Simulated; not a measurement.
# Angle-resolved view of monolayer EuI2, part 4 of 4

Wanted: the bands by layer, the work function or ionisation potential, and valence spectra of monolayer EuI2.

DFT, PBEsol+U, plane-wave PAW, default files, scalar-relativistic (the session's first sound run).

So far, gap on the k-mesh (eV): step 3 (relaxation, PBEsol+U) 3.30; step 4 (layer-resolved bands, DOS and potential, PBEsol+U) 3.23; step 5 (with spin–orbit coupling, PBEsol+U spin-orbit) 3.07; step 6 (constant-energy maps, PBEsol+U) 3.23.

## (7) Spin texture

This step: DFT, PBEsol+U, plane-wave PAW, default files, with spin-orbit coupling.

With spinors each state has a spin direction, which spin-resolved photoemission measures; a small grid round the zone centre shows its winding.

Contents of input.yaml:

```yaml
crystal:
  lattice:
    - [4.8875, 0.0, 0.0]
    - [0.0, 8.3697, 0.0]
    - [0.0, 0.0, 18.3929139]
  atoms:
    - { symbol: I, position: [0.25, 0.3876567771, 0.5920459964] }
    - { symbol: I, position: [0.25, 0.8630849579, 0.5920262145] }
    - { symbol: Eu, position: [0.75, 0.625258265, 0.5366722966], spin: 7.0, spin_axis: [0, 0, 1] }
    - { symbol: Eu, position: [0.25, 0.125258265, 0.4633277034], spin: 7.0, spin_axis: [0, 0, 1] }
    - { symbol: I, position: [0.75, 0.3630849579, 0.4079737855] }
    - { symbol: I, position: [0.75, 0.8876567771, 0.4079540036] }
magnetization:
  noncollinear: true
  spin_orbit: true
kpoints:
  mp_grid: { grid: [6, 4, 1] }
  band_path:
    path:
      - [-0.3111479, -0.5328317, 0.0]
      - [-0.2333609, -0.5328317, 0.0]
      - [-0.155574, -0.5328317, 0.0]
      - [-0.077787, -0.5328317, 0.0]
      - [0.0, -0.5328317, 0.0]
      - [0.077787, -0.5328317, 0.0]
      # [... 73 more points ...]
      - [0.2333609, 0.5328317, 0.0]
      - [0.3111479, 0.5328317, 0.0]
    npoints: 1
scf:
  occupations: { method: fermi_dirac, width: 0.02 }
  n_extra_bands: 32
hamiltonian:
  xc: pbesol
  pseudopotentials: { kind: paw_fr }
  hubbard:
    projectors: ortho-atomic
    sites: [{ species: Eu, l: f, u_eff: 6 }]
output:
  forces: true
  write_potential: true
  volumetric_format: []
  fatbands: true
```

Started as:

```
$ dft run input.yaml --threads 8 --pin off --max-ram 20480MiB --backend cpu --events-out ev --progress --plain --runs-dir out
```

Numbers of over 12 decimals in the logs are rounded to 6 here.

The log of the run:

```text
[...]
Crystal: 6 atoms, lattice volume = 752.397 Å³
Basis set: ecut = 420 eV, 14699 PW (Γ), exchange–correlation on 72×120×250 points (8 copies of the dense FFT grid, shifted against one another)
Bands: 134, of which v1, the nominal top of the filled ones, is band 102 counted from 1 (101 counted from 0)
Symmetry: 2 space group operations + 2 with time reversal
[...]
k-points: 18 of 24 (time reversal used)
Projection manifold: j_resolved (fully-relativistic pseudo-atomic orbitals)
[...]
Starting moments: Σ|m| = 14 μB on 2 of 6 sites
[...]
SCF iter   1: F=—  HF=-47093.710193 eV  |F-HF|=—  |Δ(HF+E_count)|=         —  Δρ=1.86e-1  dr2=7.01e0  dr2_m=5.98e1  ethr=3.10e-3  |M|=1.40e1 ∫|m|=1.49e1 μB  |m|>n=1.6e-1 m-floor=1.6e-1 τ_xc=0.0e0 mc-row=1.6e-1  β_m=1.00  ⟨swp⟩=7.7  Hψ=13004  notcnv=0  defer=20
[...]
SCF iter  15: F=-47096.871476 eV  HF=-47096.871476 eV  |F-HF|=1.47e-8  |Δ(HF+E_count)|=   1.94e-7  Δρ=1.52e-6  dr2=3.12e-8  dr2_m=1.70e-9  ethr=9.80e-11  |M|=1.39e1 ∫|m|=1.42e1 μB  |m|>n=0.0e0 m-floor=0.0e0 τ_xc=7.6e-4 mc-row=0.0e0 uncertified=8180  ⟨swp⟩=16.4  Hψ=24448  notcnv=0
SCF 1 converged in 15 iterations: F = -47096.871476 eV  dr2 = 3.12e-8
[...]
WARN: pass on a band path, mesh or list of k-points: the 81 k-points are solved 48 at a time at the most, because the 17.60 GiB of host memory that the pass is priced against does not hold them all with the solver's workspace as planned. The pass can take longer, above all where fewer k-points are solved at a time than the run has threads. As a rule a larger memory budget leaves room for more at once. The budget is what a run with no `--max-ram-frac` typed is planned for, 0.8 of the host's memory or its container's limit. More memory there lifts it, and so does a share over 0.88 that is typed (of such a share the budget is ten elevenths): [rest of the remark cut]
[...]
SCF converged after 15 iterations
Magnetization: |M| = 13.9201 μB,  M = (-0.0000, +0.0000, +13.9201) μB
Absolute magnetization: 14.2254 μB (∫|m|, with the PAW one-centre terms)
  site 0: m = (-0.0000, -0.0001, -0.0296) μB, |m| = 0.0296 μB  (R = 1.33 Å)
  site 1: m = (-0.0000, +0.0001, -0.0296) μB, |m| = 0.0296 μB  (R = 1.33 Å)
  site 2: m = (+0.0000, -0.0000, +6.8999) μB, |m| = 6.8999 μB  (R = 1.33 Å)
  site 3: m = (+0.0000, +0.0000, +6.8999) μB, |m| = 6.8999 μB  (R = 1.33 Å)
  site 4: m = (-0.0000, -0.0001, -0.0296) μB, |m| = 0.0296 μB  (R = 1.33 Å)
  site 5: m = (-0.0000, +0.0001, -0.0296) μB, |m| = 0.0296 μB  (R = 1.33 Å)
Free energy (F): -47096.871476 eV
[...]
Internal energy: -47096.871476 eV  (E = F + TS)
E sigma→0 (E₀):  -47096.871476 eV
Fermi energy:    -0.509405 eV
[...]
--- Hubbard shell moments (per corrected site; Tr N, ν in electrons; μ in μ_B) ---
[...]
--- Forces (eV/Å), atoms counted from 1 ---
  atom   1  I      0.00000000     0.01021393     0.02766478
  atom   2  I      0.00000000    -0.01303774     0.02857288
  atom   3  Eu     0.00000000     0.00282368     0.02063369
  atom   4  Eu     0.00000000     0.00282368    -0.02063369
  atom   5  I      0.00000000    -0.01303774    -0.02857288
  atom   6  I      0.00000000     0.01021393    -0.02766478
  max |Σ_I F_I| component: 2.49e-7 eV/Å
--- Band table (eV; the first three rows and the last of 18) ---
  k-point 0: bands = [... 98 lower, -2.2419, -2.2229, -2.1283, -2.0409, 1.2024, 1.4270, 1.5642, 1.6087, ... 28 higher]
  k-point 1: bands = [... 98 lower, -2.3792, -2.2729, -2.2236, -2.1500, 1.5024, 1.5986, 1.7006, 1.9372, ... 28 higher]
  k-point 2: bands = [... 98 lower, -2.3649, -2.3649, -2.2355, -2.2355, 1.6104, 1.6104, 2.0435, 2.0435, ... 28 higher]
  k-point 17: bands = [... 98 lower, -2.3979, -2.3979, -2.2518, -2.2518, 1.6121, 1.6121, 2.0801, 2.0801, ... 28 higher]
Occupation matrices written to <dir>
```

The job ended after 18 min (8 threads of Arm Neoverse V1, shared host; peak memory 14 GiB; 2.4 h of CPU time).

This step gave:

```yaml
free_energy: -47096.8715 eV
fermi_energy: -0.5094 eV
magnetization: 13.92 μB
absolute_magnetization: 14.23 μB
symmetry_operations: 2
gap_on_the_k_mesh: 3.072 eV
ionisation_potential_upper_face: 5.905 eV
upper_vacuum_level_less_the_lowest_empty_level_kohn_sham_affinity: 2.834 eV
ionisation_potential_lower_face: 5.905 eV
```

Band 101 along the map's middle row and column:

```
kx (1/Å)  ky (1/Å)  E (eV)  <σx>  <σy>  <σz>
    0.00     -0.40   -0.20  0.00  0.00  0.95
    0.00     -0.30   -0.21  0.00  0.00  0.96
    0.00     -0.20   -0.19  0.00  0.00  0.96
    0.00     -0.10   -0.13  0.00  0.00  0.96
   -0.40      0.00   -0.24  0.00  0.00  0.86
   -0.30      0.00   -0.19  0.00  0.00  0.95
   -0.20      0.00   -0.14  0.00  0.00  0.97
   -0.10      0.00   -0.10  0.00  0.00  0.97
    0.00      0.00   -0.09  0.00  0.00  0.98
    0.10      0.00   -0.10  0.00  0.00  0.97
    0.20      0.00   -0.14  0.00  0.00  0.97
    0.30      0.00   -0.19  0.00  0.00  0.95
    0.40      0.00   -0.24  0.00  0.00  0.86
    0.00      0.10   -0.13  0.00  0.00  0.96
    0.00      0.20   -0.19  0.00  0.00  0.96
    0.00      0.30   -0.21  0.00  0.00  0.96
    0.00      0.40   -0.20  0.00  0.00  0.95
```

Over the map, band 101 has a mean tangential spin of +0.00, a mean radial spin of +0.00 and a mean |σz| of 0.94, mostly out of the plane. Bands are counted by energy, so a crossing mixes characters, and in degenerate pairs only the sum is defined.

## (8) Another try

In this try the input is made faulty on purpose, to show what that does.

This step: DFT, PBEsol+U, plane-wave PAW, default files, scalar-relativistic; changed: basis.ecutrho_ratio = 1, scf.max_iter = 75.

Contents of input.yaml:

```yaml
crystal:
  lattice:
    - [4.8875, 0.0, 0.0]
    - [0.0, 8.3697, 0.0]
    - [0.0, 0.0, 18.3929139]
  atoms:
    - { symbol: I, position: [0.25, 0.3876567771, 0.5920459964] }
    - { symbol: I, position: [0.25, 0.8630849579, 0.5920262145] }
    - { symbol: Eu, position: [0.75, 0.625258265, 0.5366722966], spin: 7.0 }
    - { symbol: Eu, position: [0.25, 0.125258265, 0.4633277034], spin: 7.0 }
    - { symbol: I, position: [0.75, 0.3630849579, 0.4079737855] }
    - { symbol: I, position: [0.75, 0.8876567771, 0.4079540036] }
magnetization:
  spin_polarized: true
kpoints:
  mp_grid: { grid: [6, 4, 1] }
scf:
  occupations: { method: fermi_dirac, width: 0.02 }
  n_extra_bands: 16
  max_iter: 75
hamiltonian:
  xc: pbesol
  pseudopotentials: { kind: paw }
  hubbard:
    projectors: ortho-atomic
    sites: [{ species: Eu, l: f, u_eff: 6 }]
output:
  forces: true
  write_potential: true
  volumetric_format: []
  dos:
    projected: true
    de: 0.05
    e_range: [-30, 12]
    method: { smearing: { sigma: 0.12, scheme: gaussian } }
basis:
  ecutrho_ratio: 1
```

The log of the run:

```text
Warning: basis.ecutrho_ratio = 1 (ecutrho = 420 eV) is below the records' recommended 1680 eV
[...]
settings of this run that can trade accuracy for cost: basis.ecutrho_ratio < 4. Do not mix this run's numbers with those of runs without the same settings; the input reference describes each key
[...]
Crystal: 6 atoms, lattice volume = 752.397 Å³
Basis set: ecut = 420 eV, 14699 PW (Γ), exchange–correlation on 60×96×192 points (8 copies of the dense FFT grid, shifted against one another)
Bands: 69, of which v1, the nominal top of the filled ones, is band 51 counted from 1 (50 counted from 0)
Symmetry: 4 space group operations
[...]
k-points: 12 of 24 (time reversal used)
[...]
SCF iter   1: F=—  HF=-47063.429868 eV  |F-HF|=—  |Δ(HF+E_count)|=         —  Δρ=2.68e-2 (↑2.68e-2 ↓8.68e-3)  dr2=7.13e0  dr2_m=9.71e-1  M=14.000 μB ∫|m|=16.232 μB  β_m=0.30  ethr=3.10e-3  ⟨swp⟩=8.3  Hψ=7673  notcnv=0  defer=1
[...]
SCF iter   7: F=—  HF=-47068.335072 eV  |F-HF|=—  |Δ(HF+E_count)|=   5.41e-5  Δρ=5.48e-5 (↑5.48e-5 ↓1.61e-5)  dr2=1.59e-5  dr2_m=6.25e-6  M=14.000 μB ∫|m|=16.346 μB  β_m=0.76  ethr=7.67e-7  ⟨swp⟩=2.8  Hψ=3160  notcnv=0  defer=4
Bands: 67, of which v1, the nominal top of the filled ones, is band 51 counted from 1 (50 counted from 0)
[...]
SCF iter   5: F=-47068.335069 eV  HF=-47068.335068 eV  |F-HF|=3.00e-7  |Δ(HF+E_count)|=   1.60e-6  Δρ=1.58e-6 (↑1.58e-6 ↓1.27e-6)  dr2=6.12e-9  dr2_m=1.18e-8  M=14.000 μB ∫|m|=16.346 μB  ethr=7.80e-11  ⟨swp⟩=7.5  Hψ=11102  notcnv=0
SCF 1 converged in 5 iterations: F = -47068.335069 eV  dr2 = 6.12e-9
[...]
SCF converged after 12 iterations (7 of them in the search for the orbital order of the open f shells)
Magnetization: 14.0000 μB (58.0000 up, 44.0000 down)
Absolute magnetization: 16.3464 μB (∫|ρ↑−ρ↓|, with the PAW one-centre terms)
[...]
Per-site moments (μB) at R_I (Å): [(-0.027771, 1.332085), (-0.027782, 1.331446), (6.917324, 1.331446), (6.917324, 1.331446), (-0.027782, 1.331446), (-0.027771, 1.332085)]
Free energy (F): -47068.335069 eV
[...]
Internal energy: -47068.335069 eV  (E = F + TS)
E sigma→0 (E₀):  -47068.335069 eV
Fermi energy:    -0.552417 eV
[...]
--- Forces (eV/Å), atoms counted from 1 ---
  atom   1  I      0.00000000     0.02164106     0.07882693
  atom   2  I      0.00000000    -0.02519713     0.07944098
  atom   3  Eu     0.00000000     0.00318350    -0.06597559
  atom   4  Eu     0.00000000     0.00318350     0.06597559
  atom   5  I      0.00000000    -0.02519713    -0.07944098
  atom   6  I      0.00000000     0.02164106    -0.07882693
  max |Σ_I F_I| component: 7.45e-4 eV/Å
--- Band table (eV; the first three rows and the last of 24) ---
  k-point 0 ↑: bands = [... 47 lower, -2.6751, -2.6652, -2.6629, -2.6571, -2.5703, -2.5573, -2.4853, -2.3302, ... 12 higher]
  k-point 1 ↑: bands = [... 47 lower, -2.6804, -2.6614, -2.6486, -2.6359, -2.5831, -2.5355, -2.5088, -2.4399, ... 12 higher]
  k-point 2 ↑: bands = [... 47 lower, -2.6870, -2.6618, -2.6618, -2.5717, -2.5717, -2.5670, -2.5670, -2.4647, ... 12 higher]
  k-point 11 ↓: bands = [... 47 lower, 2.3999, 3.4635, 3.4635, 3.6723, 3.6723, 3.8027, 3.8027, 4.3732, ... 12 higher]
Occupation matrices written to <dir>
[...]
```

The job ended after 42 s (8 threads; peak memory 2.5 GiB).

The run finished. A setting was moved off its sound value on purpose, so it serves as a test and not as the result.

The fault put into the input: a density cutoff under four times the waves' (basis.ecutrho_ratio = 1).

Side by side:

```
                                                                quantity   this run  sound run  difference
                                                        free energy (eV)  -47068.34  -47066.91       -1.43
                                            energy at zero smearing (eV)  -47068.34  -47066.91       -1.43
                                                       Fermi energy (eV)   -0.55242   -0.58657      0.0342
                                             absolute magnetization (μB)     16.346     14.307        2.04
                                                  gap on the k-mesh (eV)     3.1860     3.2255     -0.0395
                                   ionisation potential, upper face (eV)     6.0137     6.0636     -0.0499
upper vacuum level less the lowest empty level (Kohn–Sham affinity) (eV)     2.8277     2.8381     -0.0104
                                   ionisation potential, lower face (eV)     6.0137     6.0636     -0.0499
```

The two runs differ clearly in the absolute magnetization: 16.3 μB against 14.3 μB.

## (9) Results

```yaml
ionisation_potential: 6.06 eV
electron_affinity_kohn_sham: 2.84 eV
```

What this shows: The valence top of monolayer EuI2 lies 6.06 eV below the vacuum and the lowest empty level 2.84 eV without spin–orbit coupling (5.91 and 2.83 eV with it). At 21.2 eV the valence spectrum has its highest listed peaks within 9.65 eV at 1.0 eV (I 5p) and 1.8 eV (I 5p). At 1486.7 eV the valence spectrum has its highest listed peak within 13 eV at 0.5 eV (Eu 4f). The shell named is the one with most of the intensity, cross sections included, not always the one with most states there. In the main run, from 1486.7 eV towards hard X-rays the I 5s share grows by 12 points, as its cross section falls more slowly with photon energy than those of the shells it gains on. With spin-orbit coupling on, the ionisation potential moves from 6.06 to 5.91 eV. The state is magnetic, reached from one typed start. The in-plane lattice is the parent's, not this functional's own, and band edges are sensitive to such strain. Band theory can't give the multiplets or the screened and unscreened peaks that open f shells show in photoemission, so the f part is a rough guide. The affinity uses the Kohn–Sham gap, which is too small, so the true affinity is lower and the true ionisation potential usually higher.

[Logs are printed without paths, hosts, clocks, repeated set-up lines and the standing remarks that a program may print on its own settings, such as how far it seeks lower states.]

[Hosts, paths, dates, database ids (printed as entryN), source tags and the programs' standing remarks are cut or masked in the printed files.]

[Maps of the electrostatic potential energy from the program leave out the sawtooth potential of an applied field or a dipole correction, so their vacuum need not be flat; work functions include it.]
